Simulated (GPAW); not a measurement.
# YB2 (P6/mmm): the B K absorption edge, part 3 of 3

What does one-electron theory with a core hole give for the B K edge of YB2 (P6/mmm)?

GPAW 26.7.0; X-ray absorption from dipole matrix elements to empty bands, plane-wave PAW LDA.

So far. Step 6 (Spectrum with FCH, B atom 2): Against the first run the r.m.s. difference is 4 %. The highest intensity below 16 eV goes from 6.7 eV (2.14) to 6.9 eV (2.13). Step 7 (Spectrum with HCH, B atom 2): Against the first run the r.m.s. difference is 28 %. A shift of +1.2 eV leaves 16 %. Another feature, at 10.8 eV (1.88), becomes the highest below 16 eV; the one at 6.7 eV (2.14) is now at 7.4 eV (1.81).

## 8. Reference energy of the cell

Level of this step: plane-wave PAW DFT, LDA, self-consistent field (GPAW).

The cell and mesh change for the next run, so it gets a reference energy of its own.

scf.py reads:

```python
import numpy as np
from ase import Atoms
from ase.parallel import parprint, paropen
from gpaw import GPAW, PW, FermiDirac, Mixer, MixerDif, setup_paths
from gpaw.test import gen
setup_paths.insert(0, '.')
gen('B', name='nch1s', xcname='LDA', corehole=(1, 0, 0), write_xml=True)
from gpaw.mpi import world
world.barrier()

atoms = Atoms('YB2',
    cell=[[3.3042, 0, 0],
     [-1.6521, 2.86152114, 0],
     [0, 0, 3.8465]],
    scaled_positions=[[0, 0, 0],
     [0.66666667, 0.33333333, 0.5],
     [0.33333333, 0.66666667, 0.5]],
    pbc=True)
atoms.calc = calc = GPAW(legacy_gpaw=True, mode=PW(430, force_complex_dtype=True), xc='LDA', setups={1: 'nch1s'},
    kpts={'size': (9, 9, 6), 'gamma': True}, occupations=FermiDirac(0.1),
    charge=0, mixer=Mixer(0.1, 5, 50), maxiter=150,
    convergence={'density': 0.0001, 'eigenstates': 1e-6}, txt='scf.txt')
energy = atoms.get_potential_energy() + calc.get_reference_energy()
ef = calc.get_fermi_level()
out = dict(energy=energy, fermi=ef, forces=atoms.get_forces().tolist())
parprint(f'all-electron energy {energy:.4f} eV, Fermi level {ef:.4f} eV')
ev = np.array([[calc.get_eigenvalues(k, s) for k in range(len(calc.get_ibz_k_points()))] for s in range(calc.get_number_of_spins())])
out['homo'], out['lumo'], out['counts'] = ev[ev < ef].max(), ev[ev > ef].min(), sorted(set((ev < ef).sum((0, 2)).tolist()))
out['filled'] = (ev[:, 0] < ef).sum(1).tolist()
import json
with paropen('out.json', 'w') as f:
    json.dump(out, f)
```

Command:

```bash
> OMP_NUM_THREADS=1 mpirun -n 4 gpaw python scf.py
```

Numbers of over 12 decimals in the logs are rounded to 6 here.

What it wrote:

```text
Input parameters:
  convergence: {density: 0.0001,
                eigenstates: 1e-06}
  kpts: {gamma: True,
         size: (9, 9, 6)}
  maxiter: 150
  mixer: {backend: pulay,
          beta: 0.1,
          method: separate,
          nmaxold: 5,
          weight: 50}
  mode: {ecut: 430.0,
         force_complex_dtype: True,
         name: pw}
  occupations: {fixmagmom: False,
                name: fermi-dirac,
[...]
--------------------------------
2s(2) :    -0.344821     1.005361
*s    :     0.655179
2p(1) :    -0.136481     0.982498
*p    :     0.863519
*d    :     0.000000
--------------------------------

Diagonalizing with gridspacing h=0.050

state   all-electron     PAW
-------------------------------
2s:      -0.344821    -0.345234
2p:      -0.136481    -0.136840
*d:                    0.041809
*f:                    0.072211
-------------------------------
all-electron energy -93335.1504 eV, Fermi level 8.7462 eV
[key lines of the parts left out:]
Converged after 11 iterations.
Dipole moment: (0.000000, -0.000000, -0.000000) |e|*Ang
Free energy:    -22.051194
Fermi level: 8.74616
```

Wall time 4.7 s (4 MPI ranks of Intel Xeon Platinum 8375C at 2.90GHz (Ice Lake), shared host); peak memory 0.18 GiB.

## 9. Spectrum with XCH, B atom 2

A smaller cell brings the holes closer; here they are 3.3 Å apart.

Changed against the first core-hole run: supercell atoms from 18 to 3; the field's mesh follows (5×5×3 to 9×9×6).

xas.py reads:

```python
import numpy as np
from ase import Atoms
from ase.parallel import parprint, paropen
from gpaw import GPAW, PW, FermiDirac, Mixer, MixerDif, setup_paths
from gpaw.test import gen
setup_paths.insert(0, '.')
gen('B', name='fch1s', xcname='LDA', corehole=(1, 0, 1), write_xml=True)
from gpaw.mpi import world
world.barrier()

atoms = Atoms('YB2',
    cell=[[3.3042, 0, 0],
     [-1.6521, 2.86152114, 0],
     [0, 0, 3.8465]],
    scaled_positions=[[0, 0, 0],
     [0.66666667, 0.33333333, 0.5],
     [0.33333333, 0.66666667, 0.5]],
    pbc=True)
atoms.calc = calc = GPAW(legacy_gpaw=True, mode=PW(430, force_complex_dtype=True), xc='LDA', setups={1: 'fch1s'},
    kpts={'size': (9, 9, 6), 'gamma': True}, occupations=FermiDirac(0.1),
    charge=-1, mixer=Mixer(0.1, 5, 50), maxiter=150,
    convergence={'density': 0.0001, 'eigenstates': 1e-6}, txt='scf.txt')
energy = atoms.get_potential_energy() + calc.get_reference_energy()
ef = calc.get_fermi_level()
out = dict(energy=energy, fermi=ef, forces=atoms.get_forces().tolist())
parprint(f'all-electron energy {energy:.4f} eV, Fermi level {ef:.4f} eV')
ev = np.array([[calc.get_eigenvalues(k, s) for k in range(len(calc.get_ibz_k_points()))] for s in range(calc.get_number_of_spins())])
out['homo'], out['lumo'], out['counts'] = ev[ev < ef].max(), ev[ev > ef].min(), sorted(set((ev < ef).sum((0, 2)).tolist()))
out['filled'] = (ev[:, 0] < ef).sum(1).tolist()

from ase.units import Ha
from gpaw.xas import dipole_matrix_elements
nb = int(calc.get_number_of_electrons() / 2) + 30
top = nb
nscf = calc.fixed_density(kpts={'size': (11, 11, 8), 'gamma': True},
    convergence={'eigenstates': 1.0}, txt='nscf.txt')
nscf.diagonalize_full_hamiltonian(nbands=nb)
cell = atoms.cell.array
ops = [cell.T @ U.T @ np.linalg.inv(cell.T) for U in nscf.wfs.kd.symmetry.op_scc]
E = np.arange(-6, 34, 0.1)
fwhm = np.interp(E, [4, 25], [0.9, 3.5])
Y, X, zero, highest = 0, 0, 1e9, 1e9
for spin in range(nscf.get_number_of_spins()):
    wfs = nscf.wfs
    mine = wfs.bd.get_slice()  # this rank's bands
    A = dipole_matrix_elements(wfs.setups[1])
    eps = np.zeros((wfs.kd.nibzkpts, nb))
    d = np.zeros((3, A.shape[1], wfs.kd.nibzkpts, nb), complex)
    for kpt in wfs.kpt_u:
        if kpt.s == spin and 1 in kpt.P_ani:
            eps[kpt.k, mine] = kpt.eps_n * Ha
            d[:, :, kpt.k, mine] = (kpt.weight * wfs.nspins / 2) ** 0.5 * np.inner(A, kpt.P_ani[1])
    world.sum(eps)
    world.sum(d)
    T = np.einsum('amkn,bmkn->abkn', d, d.conj()).real
    T = sum(np.einsum('ai,ijkn,bj->abkn', R, T, R) for R in ops) / len(ops)
    empty = eps > ef
    zero, highest = min(zero, eps[empty].min()), min(highest, eps[:, top - 1].min())
    lines = [(eps, T, empty)] if spin == 0 else lines + [(eps, T, empty)]
for eps, T, empty in lines:
    f = np.einsum('aakn->akn', T).reshape(3, -1)
    x = eps.ravel() - zero
    w = np.interp(x, E, fwhm) / 2.35482
    g = np.exp(-0.5 * ((E[:, None] - x) / w) ** 2) / (w * (2 * np.pi) ** 0.5)
    Y = Y + (f * empty.ravel()) @ g.T
    X = X + (f * ~empty.ravel()) @ g.T
out.update(E=E.round(2).tolist(), xas=Y.tolist(), xes=X.tolist(), zero=zero, valid=highest - zero, nk=len(eps), nb=nb)
for i in range(0, len(E), 10):
    parprint(f'{E[i]:7.2f}', *(f'{v:10.3e}' for v in Y[:, i]))
import json
with paropen('out.json', 'w') as f:
    json.dump(out, f)
```

Command:

```bash
> OMP_NUM_THREADS=1 mpirun -n 4 gpaw python xas.py
```

What it wrote:

```text
Input parameters:
  charge: -1
  convergence: {density: 0.0001,
                eigenstates: 1e-06}
  kpts: {gamma: True,
         size: (9, 9, 6)}
  maxiter: 150
  mixer: {backend: pulay,
          beta: 0.1,
          method: separate,
          nmaxold: 5,
          weight: 50}
  mode: {ecut: 430.0,
         force_complex_dtype: True,
         name: pw}
  occupations: {fixmagmom: False,
[...]
*p    :     0.346334
*d    :     0.000000
--------------------------------

Diagonalizing with gridspacing h=0.050

state   all-electron     PAW
-------------------------------
2s:      -0.864526    -0.865247
2p:      -0.653666    -0.654690
*d:                   -0.075592
*f:                   -0.015154
-------------------------------
all-electron energy -93144.7169 eV, Fermi level 10.2652 eV
[...]
32.00  2.747e-04  2.747e-04  2.923e-04
  33.00  2.858e-04  2.858e-04  2.758e-04
[key lines of the parts left out:]
Converged after 16 iterations.
Dipole moment: (-0.199548, 0.115209, 0.000000) |e|*Ang
Free energy:    -36.461924
Fermi level: 10.26519
```

Elapsed: 19 s, on 4 MPI ranks; peak memory 0.26 GiB; 74 s of CPU time.

These settings depart from the first run's and aren't meant as converged.

The scaled spectrum changes by 33 % r.m.s. Another feature, at 9.2 eV (2.24), becomes the highest below 16 eV; the one at 6.7 eV (2.14) is now at 6.0 eV (2.15).

| E (eV) | first run | this run |
| --- | --- | --- |
| -2.0 | 0.00 | 0.00 |
| -0.5 | 0.03 | 0.05 |
| 1.0 | 0.22 | 0.80 |
| 2.5 | 0.98 | 1.18 |
| 4.0 | 0.98 | 1.36 |
| 5.5 | 1.69 | 2.05 |
| 7.0 | 2.08 | 1.66 |
| 8.5 | 1.68 | 1.99 |
| 10.0 | 1.68 | 1.72 |
| 11.5 | 1.17 | 0.38 |
| 13.0 | 0.87 | 0.38 |
| 14.5 | 0.67 | 0.43 |
| 16.0 | 0.53 | 0.39 |
| 17.5 | 0.38 | 0.39 |
| 19.0 | 0.37 | 0.50 |
| 20.5 | 0.48 | 0.76 |
| 22.0 | 0.68 | 0.86 |
| 23.5 | 0.76 | 0.65 |
| 25.0 | 0.64 | 0.44 |
| 26.5 | 0.48 | 0.41 |
| 28.0 | 0.44 | 0.44 |
| 29.5 | 0.49 | 0.46 |
| 31.0 | 0.50 | 0.51 |

## 10. With and without the hole

Both curves are counted from their own zero, so only the shift of weight within the empty states shows.

| E (eV) | no hole | XCH |
| --- | --- | --- |
| -2.0 | 0.00 | 0.00 |
| -1.0 | 0.00 | 0.00 |
| 0.0 | 0.21 | 0.16 |
| 1.0 | 0.19 | 0.22 |
| 2.0 | 0.24 | 0.65 |
| 3.0 | 0.60 | 0.95 |
| 4.0 | 0.52 | 0.98 |
| 5.0 | 0.61 | 1.44 |
| 6.0 | 0.76 | 1.93 |
| 7.0 | 1.14 | 2.08 |
| 8.0 | 1.42 | 1.70 |
| 9.0 | 1.43 | 1.70 |
| 10.0 | 1.44 | 1.68 |
| 11.0 | 1.75 | 1.40 |
| 12.0 | 1.85 | 1.00 |
| 13.0 | 1.58 | 0.87 |
| 14.0 | 1.43 | 0.73 |
| 15.0 | 1.37 | 0.62 |
| 16.0 | 1.20 | 0.53 |
| 17.0 | 0.88 | 0.42 |
| 18.0 | 0.62 | 0.37 |
| 19.0 | 0.50 | 0.37 |
| 20.0 | 0.47 | 0.43 |
| 21.0 | 0.52 | 0.54 |
| 22.0 | 0.64 | 0.68 |
| 23.0 | 0.78 | 0.76 |
| 24.0 | 0.88 | 0.74 |
| 25.0 | 0.88 | 0.64 |
| 26.0 | 0.79 | 0.52 |
| 27.0 | 0.67 | 0.45 |
| 28.0 | 0.61 | 0.44 |
| 29.0 | 0.61 | 0.47 |
| 30.0 | 0.63 | 0.50 |
| 31.0 | 0.61 | 0.50 |
| 32.0 | 0.58 | 0.51 |

With each curve scaled to its own mean, the area from −2 to 6 eV with the hole is 5.3 against 2.7, and the centre of weight from −1 to 20 eV moves by -2.1 eV: the hole pulls the absorber's empty states down.

## 11. Results

| Quantity | Value |
| --- | --- |
| absorber and edge | B K, atom 2 of the ground-state input (counted from 1) |
| surroundings | 3 B at 1.91 Å (trigonal planar, site symmetry -6m2) |
| highest intensity below 16 eV | 6.7 eV above the zero, height 2.14 |
| photon energy of the zero, with the added terms | 184.4 eV (raw 189.9 eV; LDA puts this hole about 2 eV below PBE, itself good to a few eV) |

The B K edge of atom 2, with 3 B at 1.91 Å (trigonal planar, site symmetry -6m2), has its highest intensity of the first 16 eV at 6.7 eV above the zero, near 191 eV in photon energy (LDA puts this hole about 2 eV below PBE, itself good to a few eV), 2.1 times the mean level of the first 20 eV (Gaussian full width 0.9 eV up to 4 eV, rising linearly to 3.5 eV at 25 eV). With each curve scaled to its own mean, the area from −2 to 6 eV with the hole is 5.3 against 2.7, and the centre of weight from −1 to 20 eV moves by -2.1 eV: the hole pulls the absorber's empty states down. Changing the core hole to FCH alters the shape by 4 % r.m.s., so the result is insensitive to this choice. Changing the core hole from full to half alters the shape by 28 % r.m.s., so the choice matters here. A cell with holes 3.3 Å apart changes the curve by 33 % r.m.s. (21 % after the best shift). At the B K edge of atom 2 polarisation matters most near 9.6 eV, where the curves differ by 1.5 on this scale. The holes are only 5.7 Å apart, so the shape is probably not converged with cell size; no larger cell was run here. The structure is a published determination, not relaxed.

[Banner, clock and machine lines of the logs are left out without a mark of their own.]

[Logs are printed without paths, hosts, clocks, repeated set-up lines and the standing remarks that a program may print on its own settings, such as how far it seeks lower states.]

[Hosts, paths, dates, database ids (printed as entryN), source tags and the programs' standing remarks are cut or masked in the printed files.]

[Lists of maxima count a maximum above −3 eV only where it reaches 4 % of the highest in the window and stands out from its surroundings by 2 % of it (1.5 % where it reaches 55 %); shoulders and weaker maxima are passed over, and of the rest the first, up to two pre-edge ones and the few strongest are named.]
